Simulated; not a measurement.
## Polarisability and absorbance of two-dimensional MgCl2 (model structure)

Wanted: the polarisability per area and the absorbance of a MgCl2 (model structure) sheet. The cell was made here by substitution or stacking, whether or not such a phase is known.

Calculated with an electronic-structure code; DFT, PBE, plane-wave PAW, default files, scalar-relativistic, independent-particle optical response without local fields.

## Step 1: The starting structure

The cell holds 3 atoms: 2 Cl and 1 Mg. Cell: a = 3.828 Å, b = 3.828 Å, c = 29.503 Å, α = 90.0°, β = 90.0°, γ = 60.2°. All Cd replaced by Mg in a single layer of CdCl2. Vacuum lies along c. The height across the vacuum is the one that the program set for its solve, not the one typed.

## Step 2: Relaxation

The structure was built or cut out here, so it is relaxed before any spectrum is computed.

This step: DFT, PBE, plane-wave PAW, default files, scalar-relativistic, relaxation.

Contents of input.yaml:

```yaml
crystal:
  lattice:
    - [3.82796419, 0.0, 0.0]
    - [1.9011766, 3.32215699, 0.0]
    - [0.0, 0.0, 18.87396684]
  atoms:
    - { symbol: Cl, position: [0.0, 0.0, 0.57554503] }
    - { symbol: Cl, position: [0.33434183, 0.33098603, 0.42445497] }
    - { symbol: Mg, position: [0.66717091, 0.66549302, 0.5] }
  periodic: [true, true, false]
kpoints:
  mp_grid: { grid: [8, 8, 1] }
scf:
  occupations: { method: fermi_dirac, width: 0.05 }
hamiltonian:
  xc: pbe
  pseudopotentials: { kind: paw }
output:
  forces: true
  stress: true
relax:
  f_tol: 0.02
  max_steps: 50
  cell: {}
```

Started as:

```sh
$ dft run input.yaml --threads 4 --pin off --max-ram 8192MiB --backend cpu --events-out ev --progress --plain --runs-dir out
```

Numbers of over 12 decimals in the logs are rounded to 6 here.

Log:

```text
Warning: crystal.periodic: the lattice vector that does not repeat stood 0.000° off the slab's normal, 18.874 Å along it as the deck builds it. The run solves the slab on a vector along the normal, 29.503 Å long, with every atom where it was (on the deck's vector they left 16.02 Å outside them, and the widest stretch free of ions among them is 1.43 Å). A fractional position that the run reports is one of the run's ce [...]
crystal.periodic: the lattice vector that does not repeat stood 0.000° off the slab's normal, 18.874 Å along it as the deck builds it. The run solves the slab on a vector along the normal, 29.503 Å long, with every atom where it was (on the deck's vector they left 16.02 Å outside them, and the widest stretch free of ions among them is 1.43 Å). A fractional position that the run reports is one of the run's cell, which [...]
Engine: dft, x86_64-unknown-linux-gnu
Pseudopotentials: kind: paw
Pseudopotential: Cl, paw, valence charge 7, recommended cutoff 420 eV (normal), Cl.paw
Pseudopotential: Mg, paw, valence charge 10, recommended cutoff 420 eV (normal), Mg.paw
Functional definition: PBE
  parameter kappa = 0.804
  parameter beta = 0.066725
  exchange = pbe_x(kappa = kappa, mu = beta*pi^2/3)
  correlation = pbe_c(beta = beta)
Crystal: 3 atoms, lattice volume = 375.197 Å³
Basis set: ecut = 420 eV, 7319 PW (Γ), exchange–correlation on 54×54×400 points (8 copies of the dense FFT grid, shifted against one another)
Bands: 16, of which v1, the nominal top of the filled ones, is band 12 counted from 1 (11 counted from 0)
Symmetry: 2 space group operations
Space group: P-1 (ITA 2), of the structure as read, at distance tolerance 7.2e-5 Å
k-points: 34 of 64
Non-local potential: Cl, projectors of the file, l = 0: 2, l = 1: 2, l = 2: 2
Non-local potential: Mg, projectors of the file, l = 0: 3, l = 1: 2, l = 2: 1
PAW form: soft (Blöchl's): semilocal exchange-correlation on the pseudo side does not see the compensation charge
PAW one-centre angular grid: Cl, 110 points (default); XC on 64 Gauss nodes
PAW one-centre angular grid: Mg, 110 points (default); XC on 64 Gauss nodes
Initial density: superposition of atomic densities (neutral atoms: chi_scale 0, normalization atom), corrected by the library's trained network
Initial wavefunctions: pseudopotential atomic-orbital guess
Functional: x = pbe(κ = 0.804, μ = 0.219515), c = pbe(β = 0.066725)
SCF iter   1: F=—  HF=-4088.277668 eV  |F-HF|=—  |Δ(HF+E_count)|=         —  Δρ=2.95e-4  dr2=7.68e-4  ethr=1.77e-3  ⟨swp⟩=12.6  Hψ=4779  notcnv=0
preconditioner: auto → none  [insulator: Δε(μ)=5.369 eV  Ē_g=12.091 eV  σ=0.050 eV  W_gap=1.00  n_scr=16 (ndim 8)  ℏωp=7.7 eV  f_vac=0.780  D(μ)=0.00/eV (n_scr^D=0)  ε∞_Penn≈1.4]
SCF iter   2: F=—  HF=-4088.278878 eV  |F-HF|=—  |Δ(HF+E_count)|=   1.21e-3  Δρ=2.81e-4  dr2=8.02e-4  ethr=3.20e-6  ⟨swp⟩=4.3  Hψ=1793  notcnv=0
SCF iter   3: F=—  HF=-4088.278709 eV  |F-HF|=—  |Δ(HF+E_count)|=   1.69e-4  Δρ=1.06e-4  dr2=6.14e-5  ethr=3.20e-6  ⟨swp⟩=2.0  Hψ=722  notcnv=0
SCF iter   4: F=—  HF=-4088.278782 eV  |F-HF|=—  |Δ(HF+E_count)|=   7.28e-5  Δρ=3.76e-5  dr2=1.80e-5  ethr=2.56e-7  ⟨swp⟩=2.8  Hψ=1043  notcnv=0
SCF iter   5: F=—  HF=-4088.278779 eV  |F-HF|=—  |Δ(HF+E_count)|=   3.08e-6  Δρ=1.37e-5  dr2=3.19e-6  ethr=7.49e-8  ⟨swp⟩=2.5  Hψ=761  notcnv=0
SCF iter   6: F=—  HF=-4088.278778 eV  |F-HF|=—  |Δ(HF+E_count)|=   4.47e-7  Δρ=7.42e-6  dr2=6.41e-7  ethr=1.33e-8  ⟨swp⟩=2.2  Hψ=738  notcnv=0
SCF iter   7: F=-4088.278778 eV  HF=-4088.278778 eV  |F-HF|=3.45e-8  |Δ(HF+E_count)|=   1.79e-7  Δρ=1.86e-6  dr2=4.27e-8  ethr=4.17e-10  ⟨swp⟩=4.8  Hψ=2546  notcnv=0
SCF 1 converged in 7 iterations: F = -4088.278778 eV  dr2 = 4.27e-8
  greatest PAW one-centre occupation: 1.000 electrons in one spin orbital (limit 2), on the Mg atom at site 2 (counted from 0), in its partial waves of l = 0
relax step   1: F+E_penalty+E_count = -4088.27877803 eV  Δ(F+E_penalty+E_count) = +0.000e0 eV  max|allowed force component| = 6.038e-1 eV/Å  Δτ_max = 0.0000 Å  P = -2.678 N/m  Ω = 375.197 Å³  fix = [c, alpha, beta]  reactions: c +0.000 N/m; alpha +0.000, beta +0.000 N/m/rad  (7 SCF iters, dr2 threshold 1.00e-7 eV, accepted)
Crystal: 3 atoms, lattice volume = 367.676 Å³
Basis set: ecut = 420 eV, 7219 PW (Γ), exchange–correlation on 54×54×400 points (8 copies of the dense FFT grid, shifted against one another)
Initial density: handed on by an earlier stage of this run
Initial wavefunctions: those handed on with the density
iter 1 solved again at ethr=2.91e-4 eV; its pass at ethr=3.10e-3 eV (dr2=6.98e-2 eV) is discarded
SCF iter   1: F=—  HF=-4088.378343 eV  |F-HF|=—  |Δ(HF+E_count)|=         —  Δρ=2.95e-3  dr2=7.17e-2  ethr=2.91e-4  ⟨swp⟩=2.1  Hψ=4973  notcnv=0
preconditioner: auto → none  [insulator: Δε(μ)=5.640 eV  Ē_g=12.551 eV  σ=0.050 eV  W_gap=1.00  n_scr=16 (ndim 8)  ℏωp=7.7 eV  f_vac=0.790  D(μ)=0.00/eV (n_scr^D=0)  ε∞_Penn≈1.4]
SCF iter   2: F=—  HF=-4088.358254 eV  |F-HF|=—  |Δ(HF+E_count)|=   2.01e-2  Δρ=1.49e-3  dr2=8.96e-3  ethr=2.91e-4  ⟨swp⟩=3.2  Hψ=1076  notcnv=0
SCF iter   3: F=—  HF=-4088.355796 eV  |F-HF|=—  |Δ(HF+E_count)|=   2.46e-3  Δρ=6.43e-4  dr2=8.07e-4  ethr=3.73e-5  ⟨swp⟩=2.3  Hψ=863  notcnv=0
SCF iter   4: F=—  HF=-4088.355714 eV  |F-HF|=—  |Δ(HF+E_count)|=   8.20e-5  Δρ=1.19e-4  dr2=2.28e-5  ethr=3.36e-6  ⟨swp⟩=2.2  Hψ=888  notcnv=0
SCF iter   5: F=—  HF=-4088.355712 eV  |F-HF|=—  |Δ(HF+E_count)|=   1.78e-6  Δρ=2.21e-5  dr2=2.16e-6  ethr=9.49e-8  ⟨swp⟩=2.9  Hψ=990  notcnv=0
SCF iter   6: F=-4088.355711 eV  HF=-4088.355711 eV  |F-HF|=2.23e-8  |Δ(HF+E_count)|=   4.26e-7  Δρ=5.41e-6  dr2=7.92e-8  ethr=1.25e-9  ⟨swp⟩=6.9  Hψ=2412  notcnv=0
SCF 2 converged in 6 iterations: F = -4088.355711 eV  dr2 = 7.92e-8
relax step   2: F+E_penalty+E_count = -4088.35571137 eV  Δ(F+E_penalty+E_count) = -7.693e-2 eV  max|allowed force component| = 3.244e-1 eV/Å  Δτ_max = 0.1487 Å  P = -0.737 N/m  Ω = 367.676 Å³  energy of the carried Pulay correction = +2.147e-5 eV  fix = [c, alpha, beta]  reactions: c -0.000 N/m; alpha -0.000, beta -0.000 N/m/rad  (6 SCF iters, dr2 threshold 3.00e-7 eV, accepted)
Crystal: 3 atoms, lattice volume = 360.044 Å³
Basis set: ecut = 420 eV, 7079 PW (Γ), exchange–correlation on 54×54×400 points (8 copies of the dense FFT grid, shifted against one another)
iter 1 solved again at ethr=2.94e-5 eV; its pass at ethr=3.10e-3 eV (dr2=7.05e-3 eV) is discarded
SCF iter   1: F=—  HF=-4088.392925 eV  |F-HF|=—  |Δ(HF+E_count)|=         —  Δρ=1.18e-3  dr2=7.11e-3  ethr=2.94e-5  ⟨swp⟩=2.1  Hψ=4846  notcnv=0
preconditioner: auto → none  [insulator: Δε(μ)=5.777 eV  Ē_g=12.485 eV  σ=0.050 eV  W_gap=1.00  n_scr=16 (ndim 8)  ℏωp=7.8 eV  f_vac=0.785  D(μ)=0.00/eV (n_scr^D=0)  ε∞_Penn≈1.4]
SCF iter   2: F=—  HF=-4088.391167 eV  |F-HF|=—  |Δ(HF+E_count)|=   1.76e-3  Δρ=5.97e-4  dr2=1.08e-3  ethr=2.94e-5  ⟨swp⟩=2.0  Hψ=854  notcnv=0
SCF iter   3: F=—  HF=-4088.390936 eV  |F-HF|=—  |Δ(HF+E_count)|=   2.31e-4  Δρ=2.53e-4  dr2=1.73e-4  ethr=4.49e-6  ⟨swp⟩=2.5  Hψ=857  notcnv=0
SCF iter   4: F=—  HF=-4088.390927 eV  |F-HF|=—  |Δ(HF+E_count)|=   9.27e-6  Δρ=9.60e-5  dr2=2.22e-5  ethr=7.22e-7  ⟨swp⟩=2.6  Hψ=867  notcnv=0
SCF iter   5: F=—  HF=-4088.390926 eV  |F-HF|=—  |Δ(HF+E_count)|=   3.57e-7  Δρ=2.12e-5  dr2=1.22e-6  ethr=9.24e-8  ⟨swp⟩=2.6  Hψ=842  notcnv=0
SCF iter   6: F=-4088.390926 eV  HF=-4088.390926 eV  |F-HF|=6.83e-9  |Δ(HF+E_count)|=   9.40e-8  Δρ=2.28e-6  dr2=2.33e-8  ethr=1.25e-9  ⟨swp⟩=6.5  Hψ=2425  notcnv=0
SCF 3 converged in 6 iterations: F = -4088.390926 eV  dr2 = 2.33e-8
relax step   3: F+E_penalty+E_count = -4088.39092648 eV  Δ(F+E_penalty+E_count) = -3.522e-2 eV  max|allowed force component| = 2.238e-2 eV/Å  Δτ_max = 0.0629 Å  P = -0.908 N/m  Ω = 360.044 Å³  energy of the carried Pulay correction = +4.372e-5 eV  fix = [c, alpha, beta]  reactions: c -0.000 N/m; alpha -0.000, beta -0.000 N/m/rad  (6 SCF iters, dr2 threshold 3.00e-7 eV, accepted)
[...]
relax step   4: F+E_penalty+E_count = -4088.40565503 eV  Δ(F+E_penalty+E_count) = -1.473e-2 eV  max|allowed force component| = 1.653e-2 eV/Å  Δτ_max = 0.0278 Å  P = -0.297 N/m  Ω = 348.832 Å³  energy of the carried Pulay correction = +7.724e-5 eV  fix = [c, alpha, beta]  reactions: c +0.000 N/m; alpha -0.000, beta -0.000 N/m/rad  (5 SCF iters, dr2 threshold 3.00e-7 eV, accepted)
[...]
relax step   5: F+E_penalty+E_count = -4088.40682073 eV  Δ(F+E_penalty+E_count) = -1.166e-3 eV  max|allowed force component| = 1.304e-3 eV/Å  Δτ_max = 0.0044 Å  P = -0.034 N/m  Ω = 345.345 Å³  energy of the carried Pulay correction = +8.788e-5 eV  fix = [c, alpha, beta]  reactions: c -0.000 N/m; alpha -0.000, beta -0.000 N/m/rad  (5 SCF iters, dr2 threshold 1.43e-7 eV, accepted)
Basis set: ecut = 420 eV, 6759 PW (Γ), exchange–correlation on 50×50×400 points (8 copies of the dense FFT grid, shifted against one another)
Initial wavefunctions: pseudopotential atomic-orbital guess (no wavefunctions were taken with the density)
iter 1 solved again at ethr=3.62e-6 eV; its pass at ethr=3.10e-3 eV (dr2=8.68e-4 eV) is discarded
SCF iter   1: F=—  HF=-4088.406735 eV  |F-HF|=—  |Δ(HF+E_count)|=         —  Δρ=9.35e-6  dr2=4.28e-8  ethr=3.62e-6  ⟨swp⟩=3.9  Hψ=6883  notcnv=0
eigensolver tolerance schedule: the retry pair's looser diagonalisation over-reported the residual by 20253.58 of it (diagonalisation noise at an unbounded share of the residual, at the tolerance the schedule requests for it); recorded, not acted on — ethr = c·dr2/N_el stays at c = 1.0e-1
preconditioner: auto → none  [insulator: Δε(μ)=5.974 eV  Ē_g=12.594 eV  σ=0.050 eV  W_gap=1.00  n_scr=16 (ndim 8)  ℏωp=8.0 eV  f_vac=0.783  D(μ)=0.00/eV (n_scr^D=0)  ε∞_Penn≈1.4]
SCF iter   2: F=—  HF=-4088.406732 eV  |F-HF|=—  |Δ(HF+E_count)|=   3.28e-6  Δρ=5.01e-6  dr2=1.30e-8  ethr=1.79e-10  ⟨swp⟩=5.4  Hψ=1921  notcnv=0
SCF iter   3: F=—  HF=-4088.406732 eV  |F-HF|=—  |Δ(HF+E_count)|=   5.31e-8  Δρ=1.38e-6  dr2=1.49e-8  ethr=5.40e-11  ⟨swp⟩=2.2  Hψ=974  notcnv=0
SCF iter   4: F=—  HF=-4088.406732 eV  |F-HF|=—  |Δ(HF+E_count)|=   3.95e-9  Δρ=4.37e-7  dr2=2.32e-10  ethr=5.40e-11  ⟨swp⟩=2.5  Hψ=777  notcnv=0
SCF iter   5: F=—  HF=-4088.406732 eV  |F-HF|=—  |Δ(HF+E_count)|=  1.26e-10  Δρ=2.16e-7  dr2=6.04e-11  ethr=1.00e-12  ⟨swp⟩=2.5  Hψ=975  notcnv=0
SCF iter   6: F=-4088.406732 eV  HF=-4088.406732 eV  |F-HF|=2.27e-11  |Δ(HF+E_count)|=  1.48e-10  Δρ=2.79e-8  dr2=9.47e-13  ethr=1.00e-12  ⟨swp⟩=8.4  Hψ=3045  notcnv=0
SCF 6 converged in 6 iterations: F = -4088.406732 eV  dr2 = 9.47e-13
relax step   6: F+E_penalty+E_count = -4088.40673185 eV  Δ(F+E_penalty+E_count) = +8.888e-5 eV  max|allowed force component| = 1.243e-3 eV/Å  Δτ_max = 0.0000 Å  P = -0.034 N/m  Ω = 345.345 Å³  fix = [c, alpha, beta]  reactions: c +0.000 N/m; alpha -0.000, beta -0.000 N/m/rad  stress off target by 3.69e-2 N/m on what of the cell is left free  SCF on the basis re-selected at this cell (its energy is not comparable with the rows above)  (6 SCF iters)
basis re-selected at this cell: Δ(F+E_penalty+E_count) = +8.888e-5 eV, ΔP = +0.000 N/m vs the last step (what re-selecting the basis moved, of the pressure what is left beyond the Pulay correction that the steps carried, after the strain that the cell walked since its last selection, with what the two solves' SCF thresholds leave and, on support functions, any second-order correction that the steps lacked; it is no measure of the basis error at this ecutwfc). The dense FFT grid was sized anew with the basis: this SCF ran on 25×25×200 points, the steps before it on 27×27×200, so part of this shift can come from that change (see relax.cell in the input reference). [rest of the remark cut]
SCF converged after 6 iterations
Free energy (F): -4088.406732 eV
Harris-Foulkes:  -4088.406732 eV  (|F-HF|=2.27e-11)
Internal energy: -4088.406732 eV  (E = F + TS)
E sigma→0 (E₀):  -4088.406732 eV
Fermi energy:    -5.251469 eV
--- Per-component energies (eV) ---
  E_band       = -651.276561
  E_kinetic    = 399.484384
  E_local      = -28995.211997  (includes V_loc(G=0)·N_el)
  E_nonlocal   = 152.030374
  E_hartree    = 14048.816592
  E_xc         = -244.077984
  E_vxc        = -282.535044  (∫ρ·V_xc dr)
  E_paw        = -1611.467412  (= ΣΔE_a)
  E_vpaw       = -22.677658  (= ΣTr[D̂ρ^β])
  E_aug_tail   = 0.000179  (compensation charges beyond the density's cutoff)
  E_ewald      = 12162.019132
  E_smearing   = -0.000000  (= −TS)
  E_closure    = -0.000000  (closes the sum)
  Σ components = -4088.406732   (vs F -4088.406732, Δ=0.00e0)
--- Forces (eV/Å), atoms counted from 1 ---
  atom   1  Cl     0.00055890     0.00032844    -0.00124296
  atom   2  Cl    -0.00055890    -0.00032844     0.00124296
  atom   3  Mg     0.00000000     0.00000000     0.00000000
  max |Σ_I F_I| component: 0.00e0 eV/Å
--- 2D stress c σ (N/m, compression-positive) ---
       -0.032882       0.002913       0.000000
        0.002913      -0.034751       0.000000
        0.000000       0.000000      -0.000000
  P = ½ c Tr σ = -0.0338 N/m
--- Relaxed structure (5 steps of the walk, 5 accepted, 1 SCFs on fresh bases) ---
  F+E_penalty+E_count = -4088.40673185 eV   max|allowed force component| = 1.243e-3 eV/Å   (the final SCF, on the basis selected at the relaxed cell)
  cell:  # Å, volume = 345.3454 Å³
    - [3.676306, 0.00673032, 0]
    - [1.831696, 3.187337, 0]
    - [0, 0, 29.503338]
  atoms:
    - { symbol: Cl, position: [0.000471062, -0.00120906, 0.366373] }
    - { symbol: Cl, position: [0.333871, 0.332195, 0.273350] }
    - { symbol: Mg, position: [0.667171, 0.665493, 0.319862] }
```

It took 5.2 s on 4 threads of AMD EPYC 9R45, shared host; peak memory 0.74 GiB; 19 s of CPU time.

With the open boundary the program solves in a cell lengthened to 29.5 Å along the normal; volumes below are of that cell.

The steps of the relaxation:

```
step  energy less that of the first step (eV)  largest force component (eV/Å)  volume (Å³)
   1                                   0.0000                          0.6038       375.20
   2                                  -0.0769                          0.3244       367.68
   3                                  -0.1121                          0.0224       360.04
   4                                  -0.1269                          0.0165       348.83
   5                                  -0.1280                          0.0013       345.35
  6*                                  -0.1280                          0.0012       345.35
```

Relaxation steps marked * repeat the geometry before them on a plane-wave basis chosen anew for their cell, so energy and pressure can jump there.

Forces are held to the 2 operations that the run works with; a distortion that breaks them can't arise in this run.

| cell as run | before | after | change |
| --- | --- | --- | --- |
| a (Å) | 3.828 | 3.676 | -4.0 % |
| b (Å) | 3.828 | 3.676 | -4.0 % |
| γ (°) | 60.22 | 60.01 | -0.3 % |

The atoms that moved most (Å, along periodic axes as changes of fractional coordinates times the final cell, across vacuum about the mean position):

```
atom     dx      dy      dz  length
 Cl2  0.000   0.004   0.054   0.054
 Cl1  0.000  -0.004  -0.054   0.054
```

Final coordinates:

```
Cl Mg
1.0
     3.67631    0.00673    0.00000
     1.83170    3.18734    0.00000
     0.00000    0.00000   29.50334
Cl Mg
2 1
Direct
  0.00047 0.99879 0.36637
  0.33387 0.33220 0.27335
  0.66717 0.66549 0.31986
```

The relaxation ends with a largest force component of 0.0012 eV/Å.

[end of part 1 of 2]

[Logs are printed without paths, hosts, clocks, repeated set-up lines and the standing remarks that a program may print on its own settings, such as how far it seeks lower states.]

[Hosts, paths, dates, database ids (printed as entryN), source tags and the programs' standing remarks are cut or masked in the printed files.]
